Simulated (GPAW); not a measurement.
## Cu2O (Cuprite): G0W0 with GPAW, start to end

How does a plane-wave GW calculation on Cu2O (Cuprite) run from the first input to the gap?

Main program and level: GPAW 26.7.0; PBE and many-body steps on it, plane waves.

The database entry behind the starting cell differs from later determinations by our own check (0.1 to 0.3 % short, probably kX units), so it need not match the best structure at ambient conditions.

## 1. The starting structure

It takes space group Pn-3m (No. 224, cubic). Conventional cell: a = 4.260 Å, b = 4.260 Å, c = 4.260 Å, α = 90.00°, β = 90.00°, γ = 90.00°. Cu has 2 O at 1.84 Å nearest. O has 4 Cu at 1.84 Å nearest. Farther neighbours and most contacts between anions are not listed.

The cell and positions come from the Crystallography Open Database and are kept as given unless a step says otherwise.

## 2. Ground state

This step: GPAW 26.7.0; DFT, PBE, plane waves, PAW.

The ground-state density comes first.

File run.py:

```python
import json
import numpy as np
from gpaw.mpi import world
from ase import Atoms
from gpaw import GPAW, PW, FermiDirac

atoms = Atoms(['Cu', 'Cu', 'Cu', 'Cu', 'O', 'O'],
    cell=[[4.2600000000, 0.0000000000, 0.0000000000],
      [0.0000000000, 4.2600000000, 0.0000000000],
      [0.0000000000, 0.0000000000, 4.2600000000]],
    scaled_positions=[[0.2500000000, 0.2500000000, 0.2500000000],
      [0.2500000000, 0.7500000000, 0.7500000000],
      [0.7500000000, 0.7500000000, 0.2500000000],
      [0.7500000000, 0.2500000000, 0.7500000000],
      [0.0000000000, 0.0000000000, 0.0000000000],
      [0.5000000000, 0.5000000000, 0.5000000000]],
    pbc=(True, True, True))
calc = GPAW(mode=PW(600),
    xc='PBE',
    kpts={'size': (6, 6, 6), 'gamma': True},
    occupations=FermiDirac(0.001),
    nbands=-9,
    convergence={'density': 1e-6, 'bands': -3},
    maxiter=100,
    txt='gs.txt')
atoms.calc = calc
res = {'energy': atoms.get_potential_energy()}
kpts = calc.get_ibz_k_points()
res['kpts'] = kpts
res['eigenvalues'] = [calc.get_eigenvalues(kpt=k) for k in range(len(kpts))]
res['n_electrons'] = calc.get_number_of_electrons()
calc.write('gs.gpw')

if world.rank == 0:
    with open('result.json', 'w') as f:
        json.dump(res, f, default=lambda x: x.tolist())
```

The run is started by

```console
> mpirun -n 8 gpaw python run.py
```

Numbers of over 12 decimals in the logs are rounded to 6 here.

Log:

```text
__  _  _
 | _ |_)|_||  |
 |__||  | ||/\| - 26.7.0

Input parameters:
  mode=PW(ecut=600.0),
  convergence={'density': 1e-06, 'bands': -3},
  kpts=MonkhorstPack(size=(6, 6, 6), gamma=True),
  maxiter=100,
  nbands=-9,
  occupations=Occupations(name='fermi-dirac', width=0.001, fixmagmom=False),
  xc=XC(name='PBE')
  [... matrices ...]
Diagonalizing LCAO Hamiltonian
Converting LCAO to pw mode
    .---------.
   /|         |
  / | Cu      |
 *  |         |
 |  |  O CuCu |
 |  .---------.
 | /Cu       /
 |/         /
 O---------*

Atoms  # Å, Bohr magnetons
|   | symbol |        x |        y |        z |    initial magnetic moments |
| 0 |     Cu | 1.065000 | 1.065000 | 1.065000 | ( 0.0000,  0.0000,  0.0000) |
| 1 |     Cu | 1.065000 | 3.195000 | 3.195000 | ( 0.0000,  0.0000,  0.0000) |
| 2 |     Cu | 3.195000 | 3.195000 | 1.065000 | ( 0.0000,  0.0000,  0.0000) |
| 3 |     Cu | 3.195000 | 1.065000 | 3.195000 | ( 0.0000,  0.0000,  0.0000) |
| 4 |      O | 0.000000 | 0.000000 | 0.000000 | ( 0.0000,  0.0000,  0.0000) |
| 5 |      O | 2.130000 | 2.130000 | 2.130000 | ( 0.0000,  0.0000,  0.0000) |

Unit cell  # Å
| periodic |        x |        y |        z |  lengths |    angles |
|      yes | 4.260000 | 0.000000 | 0.000000 | 4.260000 | 90.000000 |
|      yes | 0.000000 | 4.260000 | 0.000000 | 4.260000 | 90.000000 |
|      yes | 0.000000 | 0.000000 | 4.260000 | 4.260000 | 90.000000 |

Number of symmetries: 24
Symmetry operations  # r_c * U_cc + t_c -> r_c
|    | kind |            matrix            |
|  0 |  E   |  1, 0, 0,  0, 1, 0,  0, 0, 1 |
|  1 |  σ   |  1, 0, 0,  0, 0, 1,  0, 1, 0 |
|  2 |  σ   |  1, 0, 0,  0, 0,-1,  0,-1, 0 |
|  3 |  C2  |  1, 0, 0,  0,-1, 0,  0, 0,-1 |
|  4 |  σ   |  0, 1, 0,  1, 0, 0,  0, 0, 1 |
|  5 |  C3  |  0, 1, 0,  0, 0, 1,  1, 0, 0 |
|  6 |  C3  |  0, 1, 0,  0, 0,-1, -1, 0, 0 |
|  7 |  S4  |  0, 1, 0, -1, 0, 0,  0, 0,-1 |
|  8 |  C3  |  0, 0, 1,  1, 0, 0,  0, 1, 0 |
|  9 |  σ   |  0, 0, 1,  0, 1, 0,  1, 0, 0 |
| 10 |  S4  |  0, 0, 1,  0,-1, 0, -1, 0, 0 |
| 11 |  C3  |  0, 0, 1, -1, 0, 0,  0,-1, 0 |
| 12 |  C3  |  0, 0,-1,  1, 0, 0,  0,-1, 0 |
| 13 |  σ   |  0, 0,-1,  0, 1, 0, -1, 0, 0 |
| 14 |  S4  |  0, 0,-1,  0,-1, 0,  1, 0, 0 |
| 15 |  C3  |  0, 0,-1, -1, 0, 0,  0, 1, 0 |
| 16 |  S4  |  0,-1, 0,  1, 0, 0,  0, 0,-1 |
| 17 |  C3  |  0,-1, 0,  0, 0, 1, -1, 0, 0 |
| 18 |  C3  |  0,-1, 0,  0, 0,-1,  1, 0, 0 |
| 19 |  σ   |  0,-1, 0, -1, 0, 0,  0, 0, 1 |
| 20 |  C2  | -1, 0, 0,  0, 1, 0,  0, 0,-1 |
| 21 |  S4  | -1, 0, 0,  0, 0, 1,  0,-1, 0 |
| 22 |  S4  | -1, 0, 0,  0, 0,-1,  0, 1, 0 |
| 23 |  C2  | -1, 0, 0,  0,-1, 0,  0, 0, 1 |

BZ-sampling:
  Number of BZ points: 216
  Number of IBZ points: 20

  Monkhorst-Pack size: [6, 6, 6]
  Monkhorst-Pack shift: [0.083333, 0.083333, 0.083333]

K-points  # in reciprocal-cell coordinates
|     |                                coordinates |     weight |
|   0 | (  0.00000000,   0.00000000,   0.00000000) | 0.00462963 |
|   1 | (  0.16666667,   0.00000000,   0.00000000) | 0.02777778 |
|   2 | (  0.16666667,   0.16666667,   0.00000000) | 0.05555556 |
|   3 | (  0.16666667,   0.16666667,   0.16666667) | 0.03703704 |
|   4 | (  0.33333333,   0.00000000,   0.00000000) | 0.02777778 |
|   5 | (  0.33333333,   0.16666667,   0.00000000) | 0.11111111 |
|   6 | (  0.33333333,   0.16666667,   0.16666667) | 0.11111111 |
|   7 | (  0.33333333,   0.33333333,   0.00000000) | 0.05555556 |
|   8 | (  0.33333333,   0.33333333,   0.16666667) | 0.11111111 |
|   9 | (  0.33333333,   0.33333333,   0.33333333) | 0.03703704 |
| ... |                                            |            |
|  19 | (  0.50000000,   0.50000000,   0.50000000) | 0.00462963 |

Plane wave coefficients: 2601
Cutoff: 600.0 eV

Spin-components: 1 (collinear spins)
Bands:           37
Projectors:      34
Spin-degeneracy: 2
Datatype:        complex128

  Storage: CPU
  Wave functions: 30_227_520 bytes (3_778_440 per core)
  Projectors: 21_240_960 bytes (2_655_120 per core)
  [... matrices ...]
Parallelization:
  kpt:    4
  domain: 2
  band:   1

Density:
  Valence electrons: 56.0
  Components: 1
  Grid points: [25 25 25]
  Charge: 0.0  # |e|

Potential:
  Grid points: [25 25 25]

species:
  Cu:
    name:    Copper
    Z:       29.0
    valence: 11
    core:    18
    charge:  0.0  # [|e|]
    compensation charges:
      type: gauss
      rc: 0.33  # [Å]
      lmax: 2
    cutoffs:
      filter: 2.06  # [Å]
      core: 2.43  # [Å]
    projectors
    | kind |    occ | energy [eV] | rcut [Å] |
    |   4s |  1.000 |      -4.609 |    1.164 |
    |   4p |  0.000 |      -0.698 |    1.164 |
    |   3d | 10.000 |      -5.039 |    1.058 |
    |    s |        |      22.603 |    1.164 |
    |    p |        |      26.513 |    1.164 |
    |    d |        |      22.172 |    1.058 |

    Using partial waves for Cu as LCAO basis

  O:
    name:    Oxygen
    Z:       8.0
    valence: 6
    core:    2
    charge:  0.0  # [|e|]
    compensation charges:
      type: gauss
      rc: 0.21  # [Å]
      lmax: 2
    cutoffs:
      filter: 1.17  # [Å]
      core: 0.83  # [Å]
    projectors
    | kind |    occ | energy [eV] | rcut [Å] |
    |   2s |  2.000 |     -23.961 |    0.688 |
    |   2p |  4.000 |      -9.029 |    0.598 |
    |    s |        |       3.251 |    0.688 |
    |    p |        |      18.182 |    0.598 |
    |    d |        |       0.000 |    0.619 |

    Using partial waves for O as LCAO basis

Reference energy: -184167.511967  # eV

eigensolver:
  PPCG
  Converge bands: -3
  niter=2

density mixing:
  MSR1-Mixer
  Pratt-step length: 0.05
  Maximum mixing coefficient: 0.75
  Old densities: 10
  SVD Regularization: 0.005
  Good broyden scale: 1.0
  Trust region scale: 1.0
  Backstep threshold: 4.0
  History deletion threshold: 6.0
  Fourier metric: weight=20.0, sigma=0.015

occupation numbers:
  Fermi-Dirac:
    width: 0.0010  # eV

poisson solver:
  ecut: 4800.0  # eV

xc functional:
  name: PBE with 2 nearest neighbor stencil

Initialization done in: 2.290 s

convergence criteria:
- Maximum integral of absolute [dens]ity change: 1e-06 electrons / valence electron
- Maximum [total energy] change in last 3 cyles: 0.0005 eV / valence electron
- Maximum integral of absolute [eigenst]ate change: 4e-08 eV^2 / valence electron
maximum number of iterations: 100

SCF iterations
|iter     |     time |      energy | eigst |  dens |
|iter:   1|  |  -33.110450 | +0.63 |       |
|iter:   2|  |  -30.639536 | -0.73 | -0.96 |
|iter:   3|  |  -27.207449 | -0.60 | -1.09 |
|iter:   4|  |  -27.151463 | -2.08 | -1.73 |
|iter:   5|  |  -27.117300 | -2.64 | -1.87 |
|iter:   6|  |  -27.115344 | -3.46 | -2.50 |
|iter:   7|  |  -27.115383c| -4.43 | -3.13 |
|iter:   8|  |  -27.115399c| -4.84 | -3.47 |
|iter:   9|  |  -27.115398c| -5.30 | -4.22 |
|iter:  10|  |  -27.115397c| -5.57 | -4.50 |
|iter:  11|  |  -27.115397c| -5.74 | -4.85 |
|iter:  12|  |  -27.115397c| -5.87 | -5.93 |
|iter:  13|  |  -27.115397c| -6.02 | -6.29c|
|iter:  14|  |  -27.115397c| -6.15 | -7.16c|
|iter:  15|  |  -27.115397c| -6.29 | -7.50c|
|iter:  16|  |  -27.115397c| -6.42 | -7.85c|
|iter:  17|  |  -27.115397c| -6.57 | -7.81c|
|iter:  18|  |  -27.115397c| -6.69 | -8.30c|
|iter:  19|  |  -27.115397c| -6.84 | -8.10c|
|iter:  20|  |  -27.115397c| -6.96 | -9.12c|
|iter:  21|  |  -27.115397c| -7.10 | -8.83c|
|iter:  22|  |  -27.115397c| -7.25 | -9.11c|
|iter:  23|  |  -27.115397c| -7.24 | -9.58c|
|iter:  24|  |  -27.115397c| -7.48c| -9.51c|

Converged in 24 steps
SCF loop duration: 10.762 s (0.448 s/step)
Energy contributions relative to reference atoms: (reference = -184167.511967)
  [... matrices ...]
Energy contributions:
  Kinetic:          -6.208741
  Coulomb:          -2.947397
  Zero:              0.471121
  External:          0.000000
  Xc:              -18.430379
  Entropy:          -0.000000
  Spinorbit:         0.000000
  ----------------------------
  Free energy:     -27.115397
  Extrapolated:    -27.115397

dipole moment: (-11.952808, -11.952808, -11.952808)  # |e|*Ang

Fermi level: 5.782
Eigenvalues  # (at kpt = [0.000, 0.000, 0.000])
| band index |      eig [eV] | occ [0-2] |
|          0 |       -14.786 |     2.000 |
|        ... |               |           |
|         20 |         3.585 |     2.000 |
|         21 |         3.585 |     2.000 |
|         22 |         3.778 |     2.000 |
|         23 |         3.778 |     2.000 |
|         24 |         3.778 |     2.000 |
|         25 |         5.354 |     2.000 |
|         26 |         5.354 |     2.000 |
|         27 |         5.354 |     2.000 |
|         28 |         5.898 |     0.000 |
[...]
|         32 |        13.296 |     0.000 |
|         33 |        13.296 |     0.000 |
|         34 |        14.668 |     0.000 |
|         35 |        14.668 |     0.000 |
|         36 |        15.908 |     0.000 |

Gap: 0.544 eV
Transition (v -> c):
  (s=0, k=0, n=27, [0.00, 0.00, 0.00]) -> (s=0, k=0, n=28, [0.00, 0.00, 0.00])
No difference between direct/indirect transitions
# Writing to gs.gpw (mode='')
  [... matrices ...]
```

Wall time 15 s (8 MPI ranks of Intel Xeon Platinum 8259CL at 2.50GHz (Skylake/Cascade Lake), shared host); peak memory 1.4 GiB.

Numbers from this step:

| Quantity | Value |
| --- | --- |
| total energy | -27.12 eV |
| gap | 0.5438 eV |
| k of the valence top | 0, 0, 0 |
| k of the conduction bottom | 0, 0, 0 |
| least direct gap | 0.5438 eV |

The gap is direct, at Γ.

## 3. Bands along the symmetry lines

The cheap functional maps the bands first; the places of the edges decide which points the dearer methods must see.

File run.py:

```python
import json
import numpy as np
from gpaw.mpi import world
from gpaw import GPAW

path = [[0.000000, 0.000000, 0.000000],
    [0.000000, 0.062500, 0.000000],
    [0.000000, 0.125000, 0.000000],
    [0.000000, 0.187500, 0.000000],
    [0.000000, 0.250000, 0.000000],
    [0.000000, 0.312500, 0.000000],
    [0.000000, 0.375000, 0.000000],
    [0.000000, 0.437500, 0.000000],
    [0.000000, 0.500000, 0.000000],
    [0.062500, 0.500000, 0.000000],
    [0.125000, 0.500000, 0.000000],
    [0.187500, 0.500000, 0.000000],
    [0.250000, 0.500000, 0.000000],
    [0.312500, 0.500000, 0.000000],
    [0.375000, 0.500000, 0.000000],
    [0.437500, 0.500000, 0.000000],
    [0.500000, 0.500000, 0.000000],
    [0.437500, 0.437500, 0.000000],
    [0.375000, 0.375000, 0.000000],
    [0.312500, 0.312500, 0.000000],
    [0.250000, 0.250000, 0.000000],
    [0.187500, 0.187500, 0.000000],
    [0.125000, 0.125000, 0.000000],
    [0.062500, 0.062500, 0.000000],
    [0.000000, 0.000000, 0.000000],
    [0.062500, 0.062500, 0.062500],
    [0.125000, 0.125000, 0.125000],
    [0.187500, 0.187500, 0.187500],
    [0.250000, 0.250000, 0.250000],
    [0.312500, 0.312500, 0.312500],
    [0.375000, 0.375000, 0.375000],
    [0.437500, 0.437500, 0.437500],
    [0.500000, 0.500000, 0.500000],
    [0.437500, 0.500000, 0.437500],
    [0.375000, 0.500000, 0.375000],
    [0.312500, 0.500000, 0.312500],
    [0.250000, 0.500000, 0.250000],
    [0.187500, 0.500000, 0.187500],
    [0.125000, 0.500000, 0.125000],
    [0.062500, 0.500000, 0.062500],
    [0.000000, 0.500000, 0.000000],
    [0.500000, 0.500000, 0.500000],
    [0.500000, 0.500000, 0.437500],
    [0.500000, 0.500000, 0.375000],
    [0.500000, 0.500000, 0.312500],
    [0.500000, 0.500000, 0.250000],
    [0.500000, 0.500000, 0.187500],
    [0.500000, 0.500000, 0.125000],
    [0.500000, 0.500000, 0.062500],
    [0.500000, 0.500000, 0.000000]]
calc = GPAW('gs.gpw').fixed_density(kpts=path,
    symmetry='off',
    nbands=38,
    convergence={'bands': 34},
    txt='bands.txt')
res = {}
kpts = calc.get_ibz_k_points()
res['kpts'] = kpts
res['eigenvalues'] = [calc.get_eigenvalues(kpt=k) for k in range(len(kpts))]
res['n_electrons'] = calc.get_number_of_electrons()

if world.rank == 0:
    with open('result.json', 'w') as f:
        json.dump(res, f, default=lambda x: x.tolist())
```

The run is started by

```console
> mpirun -n 8 gpaw python run.py
```

Log:

```text
Diagonalizing LCAO Hamiltonian
Converting LCAO to pw mode
convergence criteria:
- Maximum integral of absolute [eigenst]ate change: 4e-08 eV^2 / valence electron
maximum number of iterations: 100

SCF iterations
|iter     |     time |      energy | eigst |  dens |
|iter:   1|  |             | +0.51 |       |
|iter:   2|  |             | -0.85 |       |
|iter:   3|  |             | -1.85 |       |
[...]
|iter:   9|  |             | -6.43 |       |
|iter:  10|  |             | -7.04 |       |
|iter:  11|  |             | -7.61c|       |
SCF steps: 11
  __  _  _
 | _ |_)|_||  |
 |__||  | ||/\| - 26.7.0

Input parameters:
  mode=PW(ecut=600.0),
  convergence={'bands': 34},
  gpts=array([25, 25, 25]),
  kpts=KPoints(kpts=array([[0.    , 0.    , 0.    ],
         [0.    , 0.0625, 0.    ],
         [0.    , 0.125 , 0.    ],
         [0.    , 0.1875, 0.    ],
         [0.    , 0.25  , 0.    ],
         [0.    , 0.3125, 0.    ],
         [0.    , 0.375 , 0.    ],
         [0.    , 0.4375, 0.    ],
[...]
[0.0625, 0.5   , 0.    ],
[...]
[0.1875, 0.5   , 0.    ],
[...]
[0.3125, 0.5   , 0.    ],
[...]
[0.4375, 0.5   , 0.    ],
[...]
[0.4375, 0.4375, 0.    ],
[...]
[0.3125, 0.3125, 0.    ],
[...]
[0.1875, 0.1875, 0.    ],
[...]
[0.0625, 0.0625, 0.    ],
[...]
[0.0625, 0.0625, 0.0625],
[...]
[0.1875, 0.1875, 0.1875],
[...]
[0.3125, 0.3125, 0.3125],
[...]
[0.4375, 0.4375, 0.4375],
[...]
[0.4375, 0.5   , 0.4375],
[...]
[0.3125, 0.5   , 0.3125],
[...]
[0.1875, 0.5   , 0.1875],
[...]
[0.0625, 0.5   , 0.0625],
[...]
[0.5   , 0.5   , 0.4375],
[...]
[0.5   , 0.5   , 0.3125],
         [0.5   , 0.5   , 0.25  ],
         [0.5   , 0.5   , 0.1875],
         [0.5   , 0.5   , 0.125 ],
         [0.5   , 0.5   , 0.0625],
         [0.5   , 0.5   , 0.    ]])),
  maxiter=100,
  nbands=38,
  occupations=Occupations(name='fermi-dirac', width=0.001, fixmagmom=False),
  parallel={},
  symmetry=Symmetry(point_group=False, time_reversal=False),
  xc=XC(name='PBE')
```

Elapsed: 14 s, on 8 MPI ranks; peak memory 1.7 GiB; 1.8 min of CPU time.

Numbers from this step:

```yaml
gap: 0.5438 eV
k_of_the_valence_top: 0, 0, 0
k_of_the_conduction_bottom: 0, 0, 0
least_direct_gap: 0.5438 eV
```

The gap is 0.544 eV, as in the run before at this level.

The electronic bands at the labelled points (eV, zero at the top of the highest filled band):

```
    point  band 25  band 26  band 27  band 28  band 29  band 30  band 31  band 32
        Γ    -1.58     0.00     0.00     0.00     0.54     1.23     1.23     7.94
  halfway    -1.56    -1.37    -0.15    -0.15     1.07     2.14     2.60     6.99
        X    -1.21    -1.21    -0.39    -0.39     2.27     2.27     4.23     4.23
  halfway    -1.26    -1.26    -0.54    -0.54     2.24     2.25     3.91     3.91
        M    -1.22    -1.22    -0.66    -0.66     1.92     1.92     3.86     3.86
  halfway    -1.50    -1.25    -0.58    -0.28     1.47     2.55     3.17     5.40
        Γ    -1.58     0.00     0.00     0.00     0.54     1.23     1.23     7.94
  halfway    -1.49    -0.87    -0.87    -0.47     1.87     3.16     3.16     4.63
        R    -0.99    -0.57    -0.57    -0.57     2.45     2.45     2.45     4.90
  halfway    -1.28    -1.10    -0.69    -0.57     2.32     2.91     3.08     4.51
        X    -1.21    -1.21    -0.39    -0.39     2.27     2.27     4.23     4.23
jump to R    -0.99    -0.57    -0.57    -0.57     2.45     2.45     2.45     4.90
  halfway    -0.96    -0.96    -0.85    -0.60     1.78     3.30     3.30     3.50
        M    -1.22    -1.22    -0.66    -0.66     1.92     1.92     3.86     3.86
```

## 4. Empty states on the mesh, 4×4×4 mesh, 922 bands

The sums over transitions need many empty states on a uniform mesh; this step solves for them.

File run.py:

```python
import json
import numpy as np
from gpaw.mpi import world
from gpaw import GPAW

calc = GPAW('gs.gpw').fixed_density(kpts={'size': (4, 4, 4), 'gamma': True},
    parallel={'domain': 1, 'band': 1},
    txt='nscf.txt')
calc.diagonalize_full_hamiltonian(nbands=922)
calc.write('full.gpw', mode='all')
res = {}
kpts = calc.get_ibz_k_points()
res['kpts'] = kpts
res['eigenvalues'] = [calc.get_eigenvalues(kpt=k) for k in range(len(kpts))]
res['n_electrons'] = calc.get_number_of_electrons()

if world.rank == 0:
    with open('result.json', 'w') as f:
        json.dump(res, f, default=lambda x: x.tolist())
```

The run is started by

```console
> mpirun -n 8 gpaw python run.py
```

Log:

```text
Diagonalizing LCAO Hamiltonian
Converting LCAO to pw mode
convergence criteria:
- Maximum integral of absolute [eigenst]ate change: 4e-08 eV^2 / valence electron
maximum number of iterations: 100

SCF iterations
|iter     |     time |      energy | eigst |  dens |
|iter:   1|  |             | +0.54 |       |
|iter:   2|  |             | -0.85 |       |
|iter:   3|  |             | -1.85 |       |
[...]
|iter:   9|  |             | -6.27 |       |
|iter:  10|  |             | -6.87 |       |
|iter:  11|  |             | -7.51c|       |
SCF steps: 11
  __  _  _
 | _ |_)|_||  |
 |__||  | ||/\| - 26.7.0

Input parameters:
  mode=PW(ecut=600.0),
  convergence={'density': 1e-06, 'bands': -3},
  gpts=array([25, 25, 25]),
  kpts=MonkhorstPack(size=(4, 4, 4), gamma=True),
  maxiter=100,
  nbands=37,
  occupations=Occupations(name='fermi-dirac', width=0.001, fixmagmom=False),
  parallel={'domain': 1, 'band': 1},
  xc=XC(name='PBE')
Matrix size: 2553x2553
# Writing to full.gpw (mode='all')
  [... matrices ...]

timing:  # [seconds]
  Total: 28.651  # ━━━━━━━━━━━━━━━━━━━━━━━━━━━━━━━━━━━━━━━━━━━━━━━━━━━━━━━━━━
```

The job ended after 36 s (8 MPI ranks; peak memory 5.1 GiB; 4.8 min of CPU time).

This step gave:

```yaml
gap: 0.5438 eV
k_of_the_valence_top: 0, 0, 0
k_of_the_conduction_bottom: 0, 0, 0
least_direct_gap: 0.5438 eV
k_points_computed: 10
lowest_point_of_the_top_converged_band_above_the_valence_top: 285.6045 eV
```

On this mesh the gap is 0.544 eV.

(Part 1 of 2 ends here.)

[Paths, hosts, dates, memory and timing lines, banners, echoed tables and standing remarks are left out of the program output.]

[Logs are printed without paths, hosts, clocks, repeated set-up lines and the standing remarks that a program may print on its own settings, such as how far it seeks lower states.]

[Runs of the session that timed out or met a known fault of the program may be left out.]

[Hosts, paths, dates, database ids (printed as entryN), source tags and the programs' standing remarks are cut or masked in the printed files.]
